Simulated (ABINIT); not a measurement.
# TlBr (Pm-3m): G0W0 in ABINIT against the k mesh, part 2 of 2

Aim: move the k mesh of a G0W0 run on TlBr (Pm-3m) over a wide range.

ABINIT 10.8.3; PBE and many-body steps on it, plane waves. Known limits of the many-body steps: not at the basis limit; exchange with frozen shells missing; no spin-orbit coupling; coarse k mesh.

So far. Step 4 (Empty states on the mesh, 6×6×6 mesh, 161 bands): On this mesh the gap is 1.863 eV. Step 5 (Screening, 2×2×2 mesh, 153 bands, screening to 195.9 eV): Local fields lower ε∞ by 12 %. On a Γ-centred mesh this coarse the value itself is usually too large, while a short band sum pulls it down.

### 8. 4×4×4

The self-energy is evaluated for the states that the input lists, and the levels follow from it, in one-shot runs by the linearised quasiparticle equation.

This step: G0W0 on PBE, plane waves, norm-conserving pseudopotentials.

File run.abi:

```
acell 3*1.0 Angstrom
rprim 
  3.980000000000 0.000000000000 0.000000000000
  0.000000000000 3.980000000000 0.000000000000
  0.000000000000 0.000000000000 3.980000000000
ntypat 2
znucl 81 35
natom 2
typat 1 2
xred 
  0.000000000000 0.000000000000 0.000000000000
  0.500000000000 0.500000000000 0.500000000000
pp_dirpath "pseudos"
pseudos "Tl.upf, Br.upf"
ecut 27
ngkpt 4 4 4
nshiftk 1
shiftk 0 0 0
kptopt 1
chksymbreak 0
istwfk *1
occopt 1
irdwfk 1
optdriver 4
nband 153
gwcalctyp 0
ecutsigx 27
symsigma 1
nkptgw 2
kptgw 
  0.5000000000 0.0000000000 0.0000000000
  0.0000000000 0.0000000000 0.0000000000
bdgw 
  8 13
  8 12
ecuteps 7.2
irdscr 1
ppmodel 1
indata_prefix "in"
outdata_prefix "out"
tmpdata_prefix "tmp"
```

Launch:

```
OMP_NUM_THREADS=1 mpirun -n 4 abinit run.abi > log
```

The program printed:

```text
.Version 10.8.3 of ABINIT. v10.8.2 released Aug 2026.

 Symmetries : space group Pm -3 m (#221); Bravais cP (primitive cubic)
[... echo of the input left out ...]
== DATASET  1 ==================================================================
-   mpi_nproc: 4, omp_nthreads: 1 (-1 if OMP is not activated)

--- !DatasetInfo
iteration_state: {dtset: 1, }
dimensions: {natom: 2, nkpt: 10, mband: 153, nsppol: 1, nspinor: 1, nspden: 1, mpw: 2897, }
cutoff_energies: {ecut:  27.0, pawecutdg:  -1.0, }
electrons: {nelect:   2.00000000E+01, charge:   0.00000000E+00, occopt:   1.00000000E+00, tsmear:   1.00000000E-02, }

 SIGMA: Calculation of the GW corrections

 Based on a program developped by R.W. Godby, V. Olevano, G. Onida, and L. Reining.
 Incorporated in ABINIT by V. Olevano, G.-M. Rignanese, and M. Torrent.
.Using double precision arithmetic ; gwpc =  8

[... cell and pseudopotentials left out ...]
--------------------------------------------------------------------------------

 ==== K-mesh for the wavefunctions ====
 Number of points in the irreducible wedge :    10
[... list of points left out ...]
 Together with 48 symmetry operations and time-reversal symmetry
 yields    64 points in the full Brillouin Zone.

 ==== Q-mesh for screening function ====
 Number of points in the irreducible wedge :    10
[... list of points left out ...]
 Together with 48 symmetry operations and time-reversal symmetry
 yields    64 points in the full Brillouin Zone.

 vcoul_init : cutoff-mode = AUXILIARY_FUNCTION
 q-points for optical limit:   1
     1)      0.000010    0.000020    0.000030
 setmesh: FFT mesh size selected  =    36x   36x   36
          total number of points  =        46656

 Number of electrons calculated from density =   20.0000; Expected =   20.0000
[...]
number of omega for Sigma on real axis              0
 max omega for Sigma on real axis  [eV]           0.00
 zcut for avoiding poles [eV]                     0.10

 EPSILON^-1 parameters (SCR file):
 dimension of the eps^-1 matrix on file            389
 dimension of the eps^-1 matrix used               389
 number of plane-waves for wavefunctions          2897
 number of bands                                   153
 number of q-points in IBZ                          10
 number of frequencies                               2
 number of real frequencies                          1
 number of imag frequencies                          1

 matrix elements of self-energy operator (all in [eV])

 Perturbative Calculation

--- !SelfEnergy_ee
iteration_state: {dtset: 1, }
kpoint     : [   0.500,    0.000,    0.000, ]
spin       : 1
KS_gap     :    1.863
QP_gap     :    2.830
Delta_QP_KS:    0.967
data: !SigmaeeData |
     Band     E0 <VxcDFT>   SigX SigC(E0)      Z dSigC/dE  Sig(E)    E-E0       E
        8   1.391 -13.039 -16.517   2.370   0.782  -0.279 -13.905  -0.866   0.525
        9   1.391 -13.039 -16.517   2.370   0.782  -0.279 -13.905  -0.866   0.525
       10   2.190 -13.337 -15.807   1.256   0.794  -0.259 -14.302  -0.964   1.226
[...]
--- !SelfEnergy_ee
iteration_state: {dtset: 1, }
kpoint     : [   0.000,    0.000,    0.000, ]
spin       : 1
KS_gap     :    8.318
QP_gap     :    9.665
Delta_QP_KS:    1.347
data: !SigmaeeData |
     Band     E0 <VxcDFT>   SigX SigC(E0)      Z dSigC/dE  Sig(E)    E-E0       E
[...]
11   9.211  -8.096  -3.650  -3.992   0.818  -0.222  -7.725   0.371   9.582
       12   9.211  -8.096  -3.650  -3.992   0.818  -0.222  -7.725   0.371   9.582

== END DATASET(S) ==============================================================
================================================================================

 -outvars: echo values of variables after computation  --------
           etotal      0.0000000000E+00
            nband         153
             nkpt          10
          spgroup         221
 [... the other variables as echoed above ...]

 Calculation completed.
```

Wall time 40 s (4 MPI ranks of AMD EPYC 7R13 (Zen 3), shared host); peak memory 1.3 GiB.

This step gave:

- G0W0 gap on the points computed: 2.83 eV
- starting gap on the mesh: 1.863 eV
- k of the valence top: 0.5, 0, 0
- k of the conduction bottom: 0.5, 0, 0
- Z at the valence top: 0.794
- Z at the conduction bottom: 0.822
- least direct G0W0 gap on the computed points: 2.83 eV

The gap on the mesh goes from 1.86 eV to 2.83 eV, a correction of +0.97 eV.

### 9. Screening, 6×6×6 mesh, 153 bands, screening to 195.9 eV

This step: RPA screening on PBE, plane waves, norm-conserving pseudopotentials.

run.abi: that of step 8 with these lines changed.

```diff
@@ -15,3 +15,3 @@
 ecut 27
-ngkpt 4 4 4
+ngkpt 6 6 6
 nshiftk 1
@@ -23,17 +23,8 @@
 irdwfk 1
-optdriver 4
+optdriver 3
 nband 153
-gwcalctyp 0
-ecutsigx 27
-symsigma 1
-nkptgw 2
-kptgw 
-  0.5000000000 0.0000000000 0.0000000000
-  0.0000000000 0.0000000000 0.0000000000
-bdgw 
-  8 13
-  8 12
 ecuteps 7.2
-irdscr 1
-ppmodel 1
+inclvkb 2
+awtr 1
+symchi 1
 indata_prefix "in"
```

The program printed:

```text
.Version 10.8.3 of ABINIT. v10.8.2 released Aug 2026.

 Symmetries : space group Pm -3 m (#221); Bravais cP (primitive cubic)
[... echo of the input left out ...]
== DATASET  1 ==================================================================
-   mpi_nproc: 4, omp_nthreads: 1 (-1 if OMP is not activated)

--- !DatasetInfo
iteration_state: {dtset: 1, }
dimensions: {natom: 2, nkpt: 20, mband: 153, nsppol: 1, nspinor: 1, nspden: 1, mpw: 2897, }
cutoff_energies: {ecut:  27.0, pawecutdg:  -1.0, }
[...]
--------------------------------------------------------------------------------
[... chi0 elements left out ...]
 For q-point:  0.000010 0.000020 0.000030
  dielectric constant =   5.7186
  dielectric constant without local fields =   6.8569

  Average fulfillment of the sum rule on Im[epsilon] for q-point    1 :    108.66  [%]
[... wings left out ...]
  q-point number  2        q = ( 0.166667, 0.000000, 0.000000) [r.l.u.]
--------------------------------------------------------------------------------
[... chi0 elements left out ...]
  Average fulfillment of the sum rule on Im[epsilon] for q-point    2 :    143.06  [%]

 [... 18 further q-points ...]
```

Run time: 4.3 min. Hardware: 4 MPI ranks; peak memory 1.8 GiB; 17 min of CPU time.

This step gave:

* ε∞ with local fields, on this mesh, along the program's q direction: 5.719
* the same without local fields: 6.857
* plasma frequency: 20.91 eV
* plane waves in the screening matrix: 389

### 10. 6×6×6

This step: G0W0 on PBE, plane waves, norm-conserving pseudopotentials.

run.abi: that of step 9 with these lines changed.

```diff
@@ -23,8 +23,17 @@
 irdwfk 1
-optdriver 3
+optdriver 4
 nband 153
+gwcalctyp 0
+ecutsigx 27
+symsigma 1
+nkptgw 2
+kptgw 
+  0.5000000000 0.0000000000 0.0000000000
+  0.0000000000 0.0000000000 0.0000000000
+bdgw 
+  8 13
+  8 12
 ecuteps 7.2
-inclvkb 2
-awtr 1
-symchi 1
+irdscr 1
+ppmodel 1
 indata_prefix "in"
```

The program printed:

```text
.Version 10.8.3 of ABINIT. v10.8.2 released Aug 2026.

 Symmetries : space group Pm -3 m (#221); Bravais cP (primitive cubic)
[... echo of the input left out ...]
== DATASET  1 ==================================================================
-   mpi_nproc: 4, omp_nthreads: 1 (-1 if OMP is not activated)

--- !DatasetInfo
iteration_state: {dtset: 1, }
dimensions: {natom: 2, nkpt: 20, mband: 153, nsppol: 1, nspinor: 1, nspden: 1, mpw: 2897, }
cutoff_energies: {ecut:  27.0, pawecutdg:  -1.0, }
[...]
Band     E0 <VxcDFT>   SigX SigC(E0)      Z dSigC/dE  Sig(E)    E-E0       E
[...]
11   9.211  -8.101  -3.679  -3.954   0.822  -0.217  -7.717   0.385   9.595
       12   9.211  -8.101  -3.679  -3.954   0.822  -0.217  -7.717   0.385   9.595

== END DATASET(S) ==============================================================
================================================================================

 -outvars: echo values of variables after computation  --------
           etotal      0.0000000000E+00
            nband         153
             nkpt          20
          spgroup         221
 [... the other variables as echoed above ...]

 Calculation completed.
```

Elapsed: 83 s, on 4 MPI ranks; peak memory 2.2 GiB.

This step gave:

* G0W0 gap on the points computed: 2.855 eV
* starting gap on the mesh: 1.863 eV
* k of the valence top: 0.5, 0, 0
* k of the conduction bottom: 0.5, 0, 0
* least direct G0W0 gap on the computed points: 2.855 eV

Against the run before, the gap moves by +0.025 eV.

### 11. The runs together

Times are wall times on 4 MPI ranks of AMD EPYC 7R13 (Zen 3), shared host, good to a factor of about two. A run's time includes the screening step that it read.

```csv
run,mesh,bands,screening cutoff (eV),DFT gap (eV),gap on the mesh (eV),direct (eV),ε∞ used,time
2×2×2,2×2×2,153,195.9,1.863,2.545,2.545,16.04,22 s
4×4×4,4×4×4,153,195.9,1.863,2.830,2.830,6.53,80 s
6×6×6,6×6×6,153,195.9,1.863,2.855,2.855,5.72,5.6 min
```

### 12. Summary of results

* 2×2×2: 2.545 eV
* 4×4×4: 2.830 eV
* 6×6×6: 2.855 eV
* known limits: not at the basis limit; exchange with frozen shells missing; no spin-orbit coupling; coarse k mesh

**Reading.** The setting moved: k mesh. From 2×2×2 to 6×6×6 the gap moves by +0.31 eV, for 16 times the time. The last step still moves it by +0.025 eV. Bands and screening cutoff are coupled, so a series along one setting does not show full convergence. Bands and cutoff are finite, so the gap is not at the basis limit. The miss can reach some tenths of an eV and take either sign; the mesh is an error of its own. In the G0W0 runs levels were corrected at 2 k points alone, so a gap called «on the mesh» is the least over those, and an edge elsewhere would be missed. The 2×2×2 mesh is coarse for this cell, which bears on the long-range parts of exchange and screening. Where an edge is built on 6p states of lead, bismuth or thallium, scalar-relativistic gaps usually stand too wide, by a few tenths to over one eV. The norm-conserving file of at least one element keeps a d shell over frozen s and p shells of the same row. Exchange with those shells is missing from the self-energy, an error of 0.3 to 0.9 eV in cases checked, whose sign depends on which edge lies on those atoms. The many-body steps are scalar-relativistic: spin-orbit coupling is not in them.

[Paths, hosts, dates, memory and timing lines, banners, echoed tables and standing remarks are left out of the program output.]

[Logs are printed without paths, hosts, clocks, repeated set-up lines and the standing remarks that a program may print on its own settings, such as how far it seeks lower states.]

[Runs of the session that timed out or met a known fault of the program may be left out.]

[Hosts, paths, dates, database ids (printed as entryN), source tags and the programs' standing remarks are cut or masked in the printed files.]

[G0W0 gaps are taken among the corrected bands and points alone; a level outside them can change the order at an edge.]

[Where the unnamed code stands beside ABINIT at settings called matched, ABINIT's density can come from a denser mesh and the files from another edition; pairs whose starting gaps differed by over 0.03 eV were left out, so agreement reads better than it is.]
